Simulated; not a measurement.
# GaAs: second-harmonic generation and kin

How strongly does GaAs double the frequency of light?

Program: an electronic-structure code. Level of theory: DFT, PBE, plane-wave PAW, default files, scalar-relativistic, independent-particle optical response without local fields. Results are calculated unless marked as measured.

## Step 1: The structure

The structure is cubic, space group F-43m (No. 216). The conventional cell has a = 5.654 Å, b = 5.654 Å, c = 5.654 Å, α = 90.00°, β = 90.00°, γ = 90.00°. Nearest to As lie 4 Ga at 2.45 Å. Nearest to Ga lie 4 As at 2.45 Å. Farther neighbours are not listed.

As a file:

```cif
data_structure
_symmetry_space_group_name_H-M 'F-43m'
_symmetry_Int_Tables_number 216
_cell_length_a 5.6537
_cell_length_b 5.6537
_cell_length_c 5.6537
_cell_angle_alpha 90.000
_cell_angle_beta 90.000
_cell_angle_gamma 90.000
_cell_volume 180.72
loop_
_atom_site_label
_atom_site_type_symbol
_atom_site_symmetry_multiplicity
_atom_site_Wyckoff_symbol
_atom_site_fract_x
_atom_site_fract_y
_atom_site_fract_z
_atom_site_occupancy
As1 As 4 c 0.25000 0.25000 0.25000 1
Ga1 Ga 4 a 0.00000 0.00000 0.00000 1
```

## Step 2: Ground state and bands

The self-consistent density comes first; it also tells whether there is a gap, which decides the occupations and the need for a Drude term.

This step: DFT, PBE, plane-wave PAW, default files, scalar-relativistic, ground state.

File input.yaml:

```yaml
crystal:
  lattice:
    - [0.0, 2.82685, 2.82685]
    - [2.82685, 0.0, 2.82685]
    - [2.82685, 2.82685, 0.0]
  atoms:
    - { symbol: As, position: [0.75, 0.75, 0.75] }
    - { symbol: Ga, position: [0.0, 0.0, 0.0] }
kpoints:
  mp_grid: { grid: [7, 7, 7] }
  band_path:
    path:
      - [[0.0, 0.0, 0.0], [0.5, 0.0, 0.5], [0.5, 0.25, 0.75], [0.375, 0.375, 0.75], [0.0, 0.0, 0.0], [0.5, 0.5, 0.5], [0.625, 0.25, 0.625], [0.5, 0.25, 0.75], [0.5, 0.5, 0.5], [0.375, 0.375, 0.75]]
      - [[0.625, 0.25, 0.625], [0.5, 0.0, 0.5]]
    npoints: 7
scf:
  occupations: { method: fermi_dirac, width: 0.05 }
  n_extra_bands: 6
hamiltonian:
  xc: pbe
  pseudopotentials: { kind: paw }
output:
  forces: true
  stress: true
  populations: true
  write_bands: true
  write_density: true
  write_potential: true
  elf: true
  volumetric_format: npy
```

Command:

```sh
> dft run input.yaml --threads 4 --pin off --max-ram 8192MiB --backend cpu --events-out ev --progress --plain --runs-dir out
```

Numbers of over 12 decimals in the logs are rounded to 6 here.

The log of the run:

```text
[...]
Crystal: 2 atoms, lattice volume = 45.179 Å³
Basis set: ecut = 420 eV, 893 PW (Γ), exchange–correlation on 54×54×54 points (8 copies of the dense FFT grid, shifted against one another)
Bands: 20, of which v1, the nominal top of the filled ones, is band 14 counted from 1 (13 counted from 0)
[...]
Space group: F-43m (ITA 216), of the structure as read, at distance tolerance 3.6e-5 Å
k-points: 20 of 343 (time reversal used)
[...]
preconditioner: auto → none  [insulator: Δε(μ)=0.507 eV  Ē_g=17.210 eV  σ=0.050 eV  W_gap=0.99  n_scr=14 (ndim 8)  ℏωp=23.4 eV  f_vac=0.086  D(μ)=0.00/eV (n_scr^D=0)  ε∞_Penn≈2.9]
[...]
SCF 1 converged in 6 iterations: F = -8639.828247 eV  dr2 = 1.47e-8
[...]
SCF converged after 6 iterations
Free energy (F): -8639.828247 eV
[...]
Fermi energy:    8.471841 eV
[...]
```

The job ended after 1.9 s (4 threads of Arm Neoverse V1, shared host; peak memory 0.34 GiB; 5.4 s of CPU time).

Numbers from this step:

| Item | Value |
| --- | --- |
| free energy | -8639.8282 eV |
| Fermi energy | 8.472 eV |
| gap by band count | 0.5149 eV |
| electrons | 28 |
| symmetry operations | 24 |
| pressure | 3.262 GPa |
| volume | 45.18 Å³ |
| gap on the path | 0.5149 eV |
| least direct gap on the path | 0.5149 eV |

There is a gap, 0.51 eV on the path. The cell is left with a pressure of 3.3 GPa, as it stands unrelaxed at this level.

## Step 3: Spectrum

With the density converged, the vertical transitions are summed over the zone.

This step: DFT, PBE, plane-wave PAW, default files, scalar-relativistic, independent-particle optical response without local fields.

input.yaml, the sections that differ from step 2:

```yaml
kpoints:
  mp_grid: { grid: [7, 7, 7] }
scf:
  occupations: { method: fixed }
output:
  optics:
    e_range: [0, 20]
    de: 0.05
    sigma: 0.1
    nscf_kmesh: { grid: [10, 10, 10] }
    bands: { spectra_wanted_up_to: 20 }
# crystal, hamiltonian: as in step 2
```

The log of the run:

```text
[...]
Crystal: 2 atoms, lattice volume = 45.179 Å³
Basis set: ecut = 420 eV, 893 PW (Γ)
Bands: 18, of which v1, the nominal top of the filled ones, is band 14 counted from 1 (13 counted from 0)
Symmetry: 24 space group operations
[...]
k-points: 20 of 343 (time reversal used)
[...]
SCF iter   1: F=—  HF=-8639.829289 eV  |F-HF|=—  |Δ(HF+E_count)|=         —  Δρ=1.65e-3  dr2=2.05e-3  ethr=1.77e-3  ⟨swp⟩=4.8  Hψ=1488  notcnv=0  defer=33
[...]
SCF iter   8: F=-8639.828238 eV  HF=-8639.828238 eV  |F-HF|=2.55e-11  |Δ(HF+E_count)|=  1.42e-10  Δρ=2.03e-7  dr2=8.41e-12  ethr=1.00e-12  ⟨swp⟩=3.0  Hψ=1537  notcnv=0
SCF 1 converged in 8 iterations: F = -8639.828238 eV  dr2 = 8.41e-12
[...]
NSCF: frozen V_eff on 47 k-points
[...]
output.optics: what the bands over the 38 summed would add to eps1, eps2 and the energy-loss function is held between a lower and an upper bound (7 Lanczos steps). eps1, eps2 and their loss function (loss_summed_bands) are given on every row as the summed bands alone make them. Along an axis, on a row where the two bounds hold the loss function to about 1 % of the greater of itself and 0.5 % of |1/eps|, its cell (loss_completed) is given, with the completed eps1 and eps2 that it is formed of (a cell that is left empty reads nan in the table and null in the record). The two bounds hold it so along every axis on all 401 rows up to 20.000 eV. [rest of the remark cut]
SCF converged after 8 iterations
Free energy (F): -8639.828238 eV
[...]
Internal energy: -8639.828238 eV  (E = F + TS)
E sigma→0 (E₀):  -8639.828238 eV
Fermi energy:    8.186365 eV
[...]
--- Band table (eV; the first three rows and the last of 20) ---
  k-point 0: bands = [... 10 lower, -4.5414, 8.1864, 8.1864, 8.1864, 8.7012, 11.9238, 11.9238, 11.9238]
  k-point 1: bands = [... 10 lower, -4.3039, 5.9024, 7.8905, 7.8905, 9.8150, 12.3563, 12.3563, 12.5737]
  k-point 2: bands = [... 10 lower, -3.6593, 3.4901, 7.3937, 7.3937, 9.5334, 12.8585, 12.8585, 14.7254]
  k-point 19: bands = [... 10 lower, -2.0632, 1.6116, 4.3822, 5.4189, 11.4985, 13.4049, 14.2025, 14.8818]
```

The job ended after 12 s (4 threads; peak memory 0.7 GiB; 44 s of CPU time).

Read-outs, printed or worked out from the files:

```
electronic dielectric constant ε∞, mean over x, y and z (by symmetry where fewer were run)                                                          : 14.19
absorption onset, first axis (α over 10⁴ cm⁻¹, or the direct gap if that lies higher)                                                               : 0.6953 eV
main peak of Im epsilon, first axis                                                                                                                 : 4.241 eV
centre of weight of the strongest loss peak in the window                                                                                           : 15.76 eV
photocurrent from vertical transitions in a film 500 nm thick on a perfect mirror (two passes), AM1.5G, no front reflection, all carriers collected : 58.83 mA/cm²
least direct gap on the mesh                                                                                                                        : 0.5148 eV
bands summed                                                                                                                                        : 38
spectra valid up to                                                                                                                                 : 31.14 eV
program's estimate of the k-sum error in Im epsilon                                                                                                 : 0.3 %
electrons in the f-sum                                                                                                                              : 10.37
```

The Im ε, any direction has structure finer than the step of the table below, so its rows give means over 1 eV, whole bins alone (the curve runs from 0 to 20 eV). Peaks (eV: height): 2.2: 17.2, 4.2: 38.5.

Table of Im ε, any direction by photon energy; means over each step:

```
photon energy (eV)  Im ε, any direction
                 1                 1.53
                 2                 8.73
                 3                 11.6
                 4                 22.9
                 5                 12.2
                 6                 8.37
                 7                 3.96
                 8                 2.41
                 9                 1.96
                10                 1.23
                11                0.869
                12                0.560
                13                0.442
                14                0.355
                15                0.273
                16                0.243
                17                0.251
                18                0.199
                19                0.230
```

## Step 4: Second-order susceptibility

The static χ(2) follows from first-order wave functions by the 2n+1 theorem, local fields included.

This step: DFT, PBE, plane-wave PAW, default files, scalar-relativistic, static second-order response by perturbation theory.

input.yaml, the sections that differ from step 3:

```yaml
dielectric:
  raman: true
# crystal, kpoints, scf, hamiltonian: as in step 3
# output: removed
```

The log of the run:

```text
[...]
Crystal: 2 atoms, lattice volume = 45.179 Å³
Basis set: ecut = 420 eV, 893 PW (Γ), exchange–correlation on 54×54×54 points (8 copies of the dense FFT grid, shifted against one another)
Bands: 18, of which v1, the nominal top of the filled ones, is band 14 counted from 1 (13 counted from 0)
[...]
k-points: 64 of 343 (irreducible under 4 space group operations, time reversal used)
[...]
SCF 1 converged in 7 iterations: F = -8639.828241 eV  dr2 = 3.70e-11
[...]
DFPT response loops at Γ: preconditioner auto → none (the input reference at scf.mixing.eps_inf says where Resta's filter doesn't serve); β = 0.50; Broyden in place of MSR1
[...]
Bands: 15, of which v1, the nominal top of the filled ones, is band 14 counted from 1 (13 counted from 0)
k-points: 110
[...]
SCF 1 converged in 7 iterations: F = -8639.836220 eV  dr2 = 1.46e-12
[...]
SCF converged after 7 iterations
Free energy (F): -8639.828241 eV
[...]
Fermi energy:    8.186369 eV
[...]
ε∞ (high-frequency dielectric tensor):
[...]
solved inside a basis spanned on kpoints, on 10×10×10 k-points transformed towards the longest dipole: ε∞ is read to err by 3.9e-2, Z* by 1.6e-2 e (field_mesh: kpoints solves on kpoints); Z* is corrected for what the basis lacks
[...]
```

It took 2.2 min on 4 threads; peak memory 1.1 GiB; 8.6 min of CPU time.

Numbers from this step:

| Item | Value |
| --- | --- |
| largest chi(2) component at low energy | 389.4 pm/V |

Static second-order susceptibility; symmetry ties some of these components together. Chi2, by row:

```
component  χ(2) (pm/V)  d (pm/V)
      xyz       -389.4    -194.7
```

## Step 5: Results

```json
{"gap on the path": "0.515 eV", "least direct gap on the path": "0.515 eV", "electronic dielectric constant ε∞, mean over x, y and z (by symmetry where fewer were run) (independent particles)": "14.2", "absorption onset, first axis (α over 10⁴ cm⁻¹, or the direct gap if that lies higher)": "0.695 eV", "main peak of Im epsilon, first axis": "4.24 eV", "centre of weight of the strongest loss peak in the window, first axis": "15.8 eV", "photocurrent from vertical transitions in a film 500 nm thick on a perfect mirror (two passes), AM1.5G, no front reflection, all carriers collected": "58.8 mA/cm²", "largest chi(2) component at low energy (second-order susceptibility)": "389 pm/V"}
```

The largest component at low energy is 389 pm/V. In the base spectrum excitons and phonon-assisted transitions are missing, and so are local fields; PBE gaps are as a rule too small, which pulls the onset down and ε∞ up. In the base run ε includes the program's bounded estimate of what the bands above those summed add.

[Logs are printed without paths, hosts, clocks, repeated set-up lines and the standing remarks that a program may print on its own settings, such as how far it seeks lower states.]

[Hosts, paths, dates, database ids (printed as entryN), source tags and the programs' standing remarks are cut or masked in the printed files.]
